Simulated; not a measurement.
# Muon sites in CaClF

Wanted: stable muon positions in CaClF, their energies and their couplings to electrons and nuclei. The muon is a hydrogen atom in the runs.

Program: an electronic-structure code. Level of theory: DFT, PBE, plane-wave PAW, PAW set soft_2, spin-polarised where the cell is neutral, scalar-relativistic. Results are calculated unless marked as measured.

**1. Starting point**

The cell holds 25 atoms: 8 Ca, 8 Cl, 8 F and 1 H. Cell: a = 7.788 Å, b = 7.788 Å, c = 8.764 Å, α = 116.4°, β = 116.4°, γ = 90.0°. It derives from CaClF (Rorisite). Nearest the centre at fractional (-0.002, -0.005, 0.503): H25 at 0.00 Å, Cl11 at 2.12 Å, Cl14 at 2.16 Å, Cl9 at 2.21 Å, Cl13 at 2.21 Å, Ca6 at 2.81 Å, Ca3 at 2.82 Å, Ca5 at 2.85 Å. The cell carries charge +1.

**2. Start at (-0.002, -0.005, 0.503), cell charge +1**

The muon is put into a void, 2.12 Å from the nearest atom. The cell has one electron fewer, as for a bare positive muon.

input.yaml reads:

```yaml
crystal:
  lattice:
    - [0.0, -7.788, 0.0]
    - [-7.788, 0.0, 0.0]
    - [3.894, 3.894, -6.818]
  atoms:
    - { symbol: Ca, position: [0.8481, 0.0981, 0.1962] }
    - { symbol: Ca, position: [0.3481, 0.0981, 0.1962] }
    - { symbol: Ca, position: [0.8481, 0.5981, 0.1962] }
    - { symbol: Ca, position: [0.3481, 0.5981, 0.1962] }
    - { symbol: Ca, position: [0.4019, 0.1519, 0.8038] }
    - { symbol: Ca, position: [0.9019, 0.1519, 0.8038] }
    - { symbol: Ca, position: [0.4019, 0.6519, 0.8038] }
    - { symbol: Ca, position: [0.9019, 0.6519, 0.8038] }
    - { symbol: Cl, position: [0.0716, 0.3216, 0.6432] }
    - { symbol: Cl, position: [0.5716, 0.3216, 0.6432] }
    - { symbol: Cl, position: [0.0716, 0.8216, 0.6432] }
    - { symbol: Cl, position: [0.5716, 0.8216, 0.6432] }
    - { symbol: Cl, position: [0.1784, 0.9284, 0.3568] }
    - { symbol: Cl, position: [0.6784, 0.9284, 0.3568] }
    - { symbol: Cl, position: [0.1784, 0.4284, 0.3568] }
    - { symbol: Cl, position: [0.6784, 0.4284, 0.3568] }
    - { symbol: F, position: [0.25, 0.25, 0.0] }
    - { symbol: F, position: [0.75, 0.25, 0.0] }
    - { symbol: F, position: [0.25, 0.75, 0.0] }
    - { symbol: F, position: [0.75, 0.75, 0.0] }
    - { symbol: F, position: [0.5, 0.5, 0.0] }
    - { symbol: F, position: [0.0, 0.5, 0.0] }
    - { symbol: F, position: [0.5, 0.0, 0.0] }
    - { symbol: F, position: [0.0, 0.0, 0.0] }
    - { symbol: H, position: [-0.00239, -0.00495, 0.50293] }
total_charge: 1
kpoints:
  mp_grid: { grid: [2, 2, 2] }
scf:
  lower_state_search: "off"
  occupations: { method: fermi_dirac, width: 0.02 }
hamiltonian:
  xc: pbe
output:
  efg:
    contact_densities: true
    quadrupole_moments_barn: { Ca: -0.0408, Cl: -0.08112 }
  forces: true
# [... lines on directions and stored grids left out ...]
relax:
  f_tol: 0.03
  max_steps: 35
```

Launch:

```
dft run input.yaml --threads 2 --pin off --max-ram 5120MiB --backend cpu --events-out ev --progress --plain --runs-dir out
```

Numbers of over 12 decimals in the logs are rounded to 6 here.

What it wrote:

```text
Engine: dft, aarch64-unknown-linux-gnu
Pseudopotentials: kind: paw
Pseudopotential: Ca, paw, valence charge 10, recommended cutoff 420 eV (normal), Ca.paw
Pseudopotential: Cl, paw, valence charge 7, recommended cutoff 420 eV (normal), Cl.paw
Pseudopotential: F, paw, valence charge 7, recommended cutoff 420 eV (normal), F.paw
Pseudopotential: H, paw, valence charge 1, recommended cutoff 420 eV (normal), H.paw
Functional definition: PBE
  parameter kappa = 0.804
  parameter beta = 0.066725
  exchange = pbe_x(kappa = kappa, mu = beta*pi^2/3)
  correlation = pbe_c(beta = beta)
Crystal: 25 atoms, lattice volume = 413.532 Å³
Basis set: ecut = 420 eV, 8115 PW (Γ), exchange–correlation on 108×108×120 points (8 copies of the dense FFT grid, shifted against one another)
Bands: 121, of which v1, the nominal top of the filled ones, is band 96 counted from 1 (95 counted from 0)
Symmetry: 1 space group operations
Space group: P1 (ITA 1), of the structure as read, at distance tolerance 7.5e-5 Å
k-points: 8
Non-local potential: Ca, projectors of the file, l = 0: 3, l = 1: 2, l = 2: 2
Non-local potential: Cl, projectors of the file, l = 0: 2, l = 1: 2, l = 2: 2
Non-local potential: F, projectors of the file, l = 0: 2, l = 1: 2, l = 2: 1
Non-local potential: H, projectors of the file, l = 0: 2, l = 1: 1
PAW form: soft (Blöchl's): semilocal exchange-correlation on the pseudo side does not see the compensation charge
PAW one-centre angular grid: Ca, 110 points (default); XC on 64 Gauss nodes
PAW one-centre angular grid: Cl, 110 points (default); XC on 64 Gauss nodes
PAW one-centre angular grid: F, 110 points (default); XC on 64 Gauss nodes
PAW one-centre angular grid: H, 110 points (default); XC on 64 Gauss nodes
Initial density: superposition of atomic densities (neutral atoms scaled as one to the charged cell's electrons: chi_scale 0, normalization atom), corrected by the library's trained network
Initial wavefunctions: pseudopotential atomic-orbital guess
Functional: x = pbe(κ = 0.804, μ = 0.219515), c = pbe(β = 0.066725)
SCF iter   1: F=—  HF=-29712.503903 eV  |F-HF|=—  |Δ(HF+E_count)|=         —  Δρ=1.87e-2  dr2=2.36e0  ethr=1.77e-3  ⟨swp⟩=8.1  Hψ=4506  notcnv=0  defer=83
preconditioner: auto → Resta (q_TF=auto, 2.401 Å⁻¹)  ε∞=3.2  [insulator: Δε(μ)=3.346 eV  Ē_g=16.504 eV  σ=0.020 eV  W_gap=1.00  n_scr=88 (ndim 8)  ℏωp=24.2 eV  f_vac=0.000  D(μ)=0.00/eV (n_scr^D=0)  ε∞_Penn≈3.2]
SCF iter   2: F=—  HF=-29711.832637 eV  |F-HF|=—  |Δ(HF+E_count)|=   6.71e-1  Δρ=7.06e-3  dr2=3.96e-1  ethr=1.23e-3  ⟨swp⟩=3.0  Hψ=1580  notcnv=0  defer=157
SCF iter   3: F=—  HF=-29711.695858 eV  |F-HF|=—  |Δ(HF+E_count)|=   1.37e-1  Δρ=3.37e-3  dr2=7.94e-2  ethr=2.06e-4  ⟨swp⟩=3.9  Hψ=1286  notcnv=0  defer=157
[...]
atom   5  Ca    -0.00210924    -0.00003349    -0.00723988
  atom   6  Ca    -0.00983686     0.00606048    -0.00936636
  atom   7  Ca     0.00097180    -0.00287006     0.00259692
  atom   8  Ca     0.00096090     0.00173334    -0.00181653
[...]
atom  22  F      0.00312394     0.00019028     0.00044095
  atom  23  F     -0.00328481    -0.00159933     0.00157880
  atom  24  F      0.00091655    -0.00202874     0.00293075
  atom  25  H      0.00626947     0.00758459     0.00502567
  max |Σ_I F_I| component: 3.94e-5 eV/Å
--- PAW observables at the nuclei: V_zz in 10²¹ V/m², potentials from the cell's mean, atoms counted from 1 ---
[...]
atom  24  F  V_zz =    +0.652988   η = 0.1805   by run symmetry: allowed
            electrostatic potential = -738.023206 V   contact ρ = 3126.683244 e/Å³
  atom  25  H  V_zz =    +0.605129   η = 0.4504   by run symmetry: allowed
            electrostatic potential = -36.868690 V   contact ρ = 2.223276 e/Å³
--- Band table (eV; the first three rows and the last of 8) ---
  k-point 0: bands = [... 92 lower, 4.7922, 4.8584, 4.8671, 4.9185, 10.3172, 10.5725, 11.2487, 11.3665, ... 21 higher]
  k-point 1: bands = [... 92 lower, 4.6668, 4.6933, 4.8040, 4.8183, 10.5366, 11.1374, 11.3380, 11.3894, ... 21 higher]
  k-point 2: bands = [... 92 lower, 4.6814, 4.7212, 4.7922, 4.8855, 10.4613, 11.4268, 11.5635, 11.6928, ... 21 higher]
  k-point 7: bands = [... 92 lower, 4.7605, 4.8311, 4.8408, 4.8440, 10.4000, 11.5658, 11.7740, 11.8012, ... 21 higher]
--- Relaxed structure (10 steps of the walk, 10 accepted, 0 SCFs on fresh bases) ---
  F+E_penalty+E_count = -29713.21659437 eV   max|allowed force component| = 9.835e-3 eV/Å
  atoms:
    - { symbol: Ca, position: [0.855918, 0.104833, 0.196171] }
    - { symbol: Ca, position: [0.345592, 0.108303, 0.194366] }
    - { symbol: Ca, position: [0.850406, 0.587909, 0.178946] }
    - { symbol: Ca, position: [0.350795, 0.599633, 0.195989] }
    - { symbol: Ca, position: [0.408717, 0.159690, 0.803911] }
    - { symbol: Ca, position: [0.909163, 0.171297, 0.821084] }
    - { symbol: Ca, position: [0.414185, 0.651020, 0.805705] }
    - { symbol: Ca, position: [0.903794, 0.654827, 0.804103] }
    - { symbol: Cl, position: [0.074285, 0.324766, 0.643360] }
    - { symbol: Cl, position: [0.578601, 0.320228, 0.639325] }
    - { symbol: Cl, position: [0.060593, 0.837507, 0.638126] }
    - { symbol: Cl, position: [0.578007, 0.828444, 0.643220] }
    - { symbol: Cl, position: [0.181801, 0.931026, 0.356881] }
    - { symbol: Cl, position: [0.699637, 0.922591, 0.362266] }
    - { symbol: Cl, position: [0.181206, 0.439328, 0.361100] }
    - { symbol: Cl, position: [0.685405, 0.434832, 0.357118] }
    - { symbol: F, position: [0.253901, 0.254973, 0.000403433] }
    - { symbol: F, position: [0.752911, 0.252834, 7.32565757312888e-5] }
    - { symbol: F, position: [0.258554, 0.758452, -1.6132179543628922e-6] }
    - { symbol: F, position: [0.754849, 0.753665, -1.627468158000481e-5] }
    - { symbol: F, position: [0.505696, 0.504694, 7.207279266414288e-5] }
    - { symbol: F, position: [0.0067557, 0.506699, 7.999855908963368e-5] }
    - { symbol: F, position: [0.501171, 0.00103433, 0.000116091] }
    - { symbol: F, position: [0.00487012, 0.005792, 0.000246174] }
    - { symbol: H, position: [-0.119203, -0.119328, 0.500286] }
[key lines of the parts left out:]
SCF converged after 7 iterations
Free energy (F): -29713.216594 eV
Fermi energy:    7.622840 eV
```

Run time: 1.8 min. Hardware: 2 threads of Arm Neoverse V1, shared host; peak memory 0.94 GiB.

The steps of the relaxation:

```
step  energy less that of the first step (eV)  largest force component (eV/Å)
   1                                   0.0000                          1.0077
   2                                  -0.5031                          0.3204
   3                                  -0.5545                          0.4080
   4                                  -0.6956                          0.8219
   5                                  -0.9500                          1.0302
   6                                  -1.1170                          0.9361
   7                                  -1.3596                          0.4903
   8                                  -1.4796                          0.2639
   9                                  -1.5417                          0.0702
  10                                  -1.5480                          0.0098
```

The atoms that moved most (Å):

```
atom      dx      dy      dz  length
 H25   0.880   0.899   0.018   1.259
Cl14   0.067  -0.144  -0.037   0.163
Cl11  -0.144   0.066   0.035   0.162
 Ca3   0.012  -0.085   0.118   0.146
 Ca6  -0.084   0.011  -0.118   0.145
 F19  -0.066  -0.067   0.000   0.094
 Ca7   0.014  -0.088  -0.013   0.090
 Ca2  -0.087   0.012   0.013   0.088
```

The relaxed structure:

```xyz
25
Lattice="0.0000 -7.7880 0.0000 -7.7880 0.0000 0.0000 3.8940 3.8940 -6.8180" Properties=species:S:1:pos:R:3 pbc="T T T"
Ca   -0.0525   -5.9020   -1.3375
Ca   -0.0866   -1.9346   -1.3252
Ca   -3.8818   -5.9262   -1.2201
Ca   -3.9068   -1.9688   -1.3363
Ca    1.8868   -0.0527   -5.4811
Ca    1.8632   -3.8833   -5.5982
Ca   -1.9327   -0.0883   -5.4933
Ca   -1.9686   -3.9076   -5.4824
Cl   -0.0240    1.9267   -4.3864
Cl   -0.0044   -2.0166   -4.3589
Cl   -4.0376    2.0130   -4.3507
Cl   -3.9472   -1.9968   -4.3855
Cl   -5.8611   -0.0262   -2.4332
Cl   -5.7745   -4.0381   -2.4699
Cl   -2.0154   -0.0051   -2.4620
Cl   -1.9959   -3.9473   -2.4348
F    -1.9842   -1.9758   -0.0028
F    -1.9688   -5.8634   -0.0005
F    -5.9068   -2.0136    0.0000
F    -5.8696   -5.8788    0.0001
F    -3.9303   -3.9381   -0.0005
F    -3.9459   -0.0523   -0.0005
F    -0.0076   -3.9027   -0.0008
F    -0.0441   -0.0370   -0.0017
H     2.8774    2.8765   -3.4109
```

Nearest to the muon at the end: Cl 1.55 Å, Cl 1.55 Å, Ca 2.62 Å, Ca 2.62 Å, Cl 3.21 Å, Cl 3.21 Å. The second moment of the nuclear dipoles gives a zero-field width Δ of 0.165 μs⁻¹.

**3. Start at (-0.002, -0.005, 0.503), neutral cell**

The muon is put into a void, 2.12 Å from the nearest atom. The cell keeps the electron, as for muonium.

input.yaml, as its differences from that of step 2:

```diff
@@ -30,4 +30,5 @@
     - { symbol: F, position: [0.0, 0.0, 0.0] }
-    - { symbol: H, position: [-0.00239, -0.00495, 0.50293] }
-total_charge: 1
+    - { symbol: H, position: [-0.00239, -0.00495, 0.50293], spin: 0.8 }
+magnetization:
+  spin_polarized: true
 kpoints:
```

What it wrote:

```text
[...]
Crystal: 25 atoms, lattice volume = 413.532 Å³
Basis set: ecut = 420 eV, 8115 PW (Γ), exchange–correlation on 108×108×120 points (8 copies of the dense FFT grid, shifted against one another)
Bands: 122, of which v1, the nominal top of the filled ones, is band 97 counted from 1 (96 counted from 0)
Symmetry: 1 space group operations
[...]
k-points: 8
[...]
Starting moments: Σ|m| = 0.8 μB on 1 of 25 sites
[...]
SCF iter   1: F=—  HF=-29735.876997 eV  |F-HF|=—  |Δ(HF+E_count)|=         —  Δρ=9.28e-2 (↑9.26e-2 ↓9.28e-2)  dr2=1.55e2  dr2_m=2.07e-2  M=1.000 μB ∫|m|=1.013 μB  β_m=0.30  ethr=3.10e-3  ⟨swp⟩=12.1  Hψ=11589  notcnv=0  defer=1
[...]
spin=Collinear: Resta preconditioning applied to the charge; magnetization (m = ρ↑ − ρ↓) channel mixes plain (no charge-response kernel on spin).
[...]
- { symbol: Ca, position: [0.899689, 0.651301, 0.803116] }
    - { symbol: Cl, position: [0.067475, 0.344866, 0.635245] }
    - { symbol: Cl, position: [0.569766, 0.319387, 0.639836] }
    - { symbol: Cl, position: [0.067473, 0.789870, 0.635242] }
    - { symbol: Cl, position: [0.569766, 0.819941, 0.639835] }
    - { symbol: Cl, position: [0.175280, 0.927389, 0.355292] }
    - { symbol: Cl, position: [0.679709, 0.927390, 0.355293] }
    - { symbol: Cl, position: [0.179713, 0.422953, 0.346423] }
    - { symbol: Cl, position: [0.666408, 0.422954, 0.346424] }
    - { symbol: F, position: [0.244140, 0.244039, -0.011406] }
    - { symbol: F, position: [0.748360, 0.248262, -0.00296459] }
    - { symbol: F, position: [0.252023, 0.751925, 0.00435836] }
    - { symbol: F, position: [0.749518, 0.749417, -0.000655053] }
    - { symbol: F, position: [0.497359, 0.497188, -0.00486428] }
    - { symbol: F, position: [-0.00253404, 0.497187, -0.00486639] }
    - { symbol: F, position: [0.497356, -0.00256928, -0.00486532] }
    - { symbol: F, position: [-0.00253226, -0.00256994, -0.00486749] }
    - { symbol: H, position: [0.053455, 0.053369, 0.607255] }
[key lines of the parts left out:]
SCF converged after 6 iterations
Magnetization: 1.0000 μB (97.0000 up, 96.0000 down)
Free energy (F): -29704.443551 eV
Fermi energy:    7.776133 eV
```

It took 3.9 min on 2 threads; peak memory 1.2 GiB.

The steps of the relaxation:

```csv
step,energy less that of the first step (eV),largest force component (eV/Å)
1,0.0000,0.6859
2,-0.0902,0.3735
3,-0.1590,0.0915
4,-0.1689,0.0805
5,-0.1740,0.1063
6,-0.2012,0.1845
7,-0.2221,0.1623
8,-0.2586,0.0671
9,-0.2604,0.0105
```

The atoms that moved most (Å):

```
atom      dx      dy      dz  length
 H25  -0.048  -0.029  -0.711   0.713
Cl11   0.216   0.001   0.054   0.223
 Cl9  -0.212   0.001   0.054   0.219
Cl16   0.002   0.053   0.071   0.088
Cl15   0.002  -0.051   0.071   0.087
 F17   0.002   0.001   0.078   0.078
 Ca3   0.014   0.001   0.032   0.035
 Ca4   0.011   0.001   0.032   0.034
```

Final coordinates:

```cif
data_structure
_symmetry_space_group_name_H-M 'P 1'
_symmetry_Int_Tables_number 1
_cell_length_a 7.7880
_cell_length_b 7.7880
_cell_length_c 8.7642
_cell_angle_alpha 116.379
_cell_angle_beta 116.379
_cell_angle_gamma 90.000
_cell_volume 413.53
loop_
_atom_site_label
_atom_site_type_symbol
_atom_site_fract_x
_atom_site_fract_y
_atom_site_fract_z
_atom_site_occupancy
Ca1 Ca 0.84560 0.09701 0.19151 1
Ca2 Ca 0.34559 0.09664 0.19148 1
Ca3 Ca 0.84560 0.59398 0.19151 1
Ca4 Ca 0.34559 0.59433 0.19148 1
Ca5 Ca 0.40025 0.14975 0.80000 1
Ca6 Ca 0.89944 0.14975 0.80001 1
Ca7 Ca 0.40313 0.65130 0.80312 1
Ca8 Ca 0.89969 0.65130 0.80312 1
Cl9 Cl 0.06747 0.34487 0.63524 1
Cl10 Cl 0.56977 0.31939 0.63984 1
Cl11 Cl 0.06747 0.78987 0.63524 1
Cl12 Cl 0.56977 0.81994 0.63983 1
Cl13 Cl 0.17528 0.92739 0.35529 1
Cl14 Cl 0.67971 0.92739 0.35529 1
Cl15 Cl 0.17971 0.42295 0.34642 1
Cl16 Cl 0.66641 0.42295 0.34642 1
F17 F 0.24414 0.24404 0.98859 1
F18 F 0.74836 0.24826 0.99704 1
F19 F 0.25202 0.75193 0.00436 1
F20 F 0.74952 0.74942 0.99934 1
F21 F 0.49736 0.49719 0.99514 1
F22 F 0.99747 0.49719 0.99513 1
F23 F 0.49736 0.99743 0.99513 1
F24 F 0.99747 0.99743 0.99513 1
H25 H 0.05345 0.05337 0.60725 1
```

Nearest to the muon at the end: Cl 2.17 Å, Cl 2.17 Å, Ca 2.35 Å, Ca 2.35 Å, Cl 2.58 Å, Cl 2.58 Å. The cell keeps 1.00 μB; muon coupling A_iso 3683 MHz.

**4. Start at (-0.050, 0.195, 0.428), cell charge +1**

The muon is put 1.48 Å from its nearest atom, a rough guess at a bonding site. The cell has one electron fewer, as for a bare positive muon.

input.yaml, as its differences from that of step 3:

```diff
@@ -30,5 +30,4 @@
     - { symbol: F, position: [0.0, 0.0, 0.0] }
-    - { symbol: H, position: [-0.00239, -0.00495, 0.50293], spin: 0.8 }
-magnetization:
-  spin_polarized: true
+    - { symbol: H, position: [-0.05004, 0.19491, 0.428] }
+total_charge: 1
 kpoints:
@@ -45,3 +44,2 @@
   forces: true
-# [... lines on directions and stored grids left out ...]
 relax:
```

What it wrote:

```text
[...]
Crystal: 25 atoms, lattice volume = 413.532 Å³
Basis set: ecut = 420 eV, 8115 PW (Γ), exchange–correlation on 108×108×120 points (8 copies of the dense FFT grid, shifted against one another)
Bands: 121, of which v1, the nominal top of the filled ones, is band 96 counted from 1 (95 counted from 0)
Symmetry: 1 space group operations
[...]
k-points: 8
[...]
SCF iter   1: F=—  HF=-29711.291466 eV  |F-HF|=—  |Δ(HF+E_count)|=         —  Δρ=1.69e-2  dr2=2.00e0  ethr=1.77e-3  ⟨swp⟩=9.1  Hψ=4834  notcnv=0  defer=70
[...]
SCF iter   7: F=-29710.525898 eV  HF=-29710.525898 eV  |F-HF|=2.64e-7  |Δ(HF+E_count)|=   1.10e-5  Δρ=3.35e-5  dr2=3.06e-6  ethr=1.17e-8  ⟨swp⟩=4.0  Hψ=2872  notcnv=0
SCF 1 converged in 7 iterations: F = -29710.525898 eV  dr2 = 3.06e-6
[...]
- { symbol: Ca, position: [0.412238, 0.662037, 0.802615] }
    - { symbol: Ca, position: [0.901885, 0.656645, 0.801178] }
    - { symbol: Cl, position: [0.058896, 0.308689, 0.635241] }
    - { symbol: Cl, position: [0.575907, 0.322234, 0.640124] }
    - { symbol: Cl, position: [0.072435, 0.825706, 0.640120] }
    - { symbol: Cl, position: [0.576626, 0.826433, 0.636376] }
    - { symbol: Cl, position: [0.179762, 0.933392, 0.354086] }
    - { symbol: Cl, position: [0.698222, 0.948015, 0.359773] }
    - { symbol: Cl, position: [0.179082, 0.428877, 0.357544] }
    - { symbol: Cl, position: [0.683588, 0.429558, 0.354087] }
    - { symbol: F, position: [0.251939, 0.252682, -0.00298664] }
    - { symbol: F, position: [0.750878, 0.254650, -0.00303122] }
    - { symbol: F, position: [0.256771, 0.749080, -0.0027346] }
    - { symbol: F, position: [0.752878, 0.753655, -0.0029309] }
    - { symbol: F, position: [0.499278, 0.506570, -0.00273589] }
    - { symbol: F, position: [0.00287969, 0.501742, -0.00298494] }
    - { symbol: F, position: [0.503857, 0.00267561, -0.00293036] }
    - { symbol: F, position: [0.00485246, 0.000672942, -0.0030398] }
    - { symbol: H, position: [-0.121192, 0.128597, 0.497483] }
[key lines of the parts left out:]
SCF converged after 7 iterations
Free energy (F): -29713.216651 eV
Fermi energy:    7.626770 eV
```

The job ended after 81 s (2 threads; peak memory 0.99 GiB; 2.7 min of CPU time).

The steps of the relaxation:

| step | energy less that of the first step (eV) | largest force component (eV/Å) |
| --- | --- | --- |
| 1 | 0.0000 | 7.7207 |
| 2 | -1.5169 | 3.5629 |
| 3 | -2.0602 | 0.7190 |
| 4 | -2.2518 | 0.4464 |
| 5 | -2.3807 | 0.4407 |
| 6 | -2.5126 | 0.4101 |
| 7 | -2.6297 | 0.2606 |
| 8 | -2.6870 | 0.0578 |
| 9 | -2.6908 | 0.0113 |

The atoms that moved most (Å):

```
atom      dx      dy      dz  length
 H25   0.787   0.825  -0.474   1.234
Cl14  -0.141  -0.143  -0.020   0.202
 Ca1  -0.081  -0.083   0.138   0.181
 Ca7  -0.084  -0.085   0.008   0.120
 Cl9   0.070   0.068   0.054   0.111
Cl12  -0.064  -0.066   0.047   0.103
 Ca6   0.016   0.015  -0.096   0.099
 F19  -0.003  -0.063   0.019   0.066
```

Nearest to the muon at the end: Cl 1.54 Å, Cl 1.55 Å, Ca 2.62 Å, Ca 2.62 Å, Cl 3.21 Å, Cl 3.21 Å. The second moment of the nuclear dipoles gives a zero-field width Δ of 0.165 μs⁻¹.

[end of part 1 of 2]

[Logs are printed without paths, hosts, clocks, repeated set-up lines and the standing remarks that a program may print on its own settings, such as how far it seeks lower states.]

[Hosts, paths, dates, database ids (printed as entryN), source tags and the programs' standing remarks are cut or masked in the printed files.]
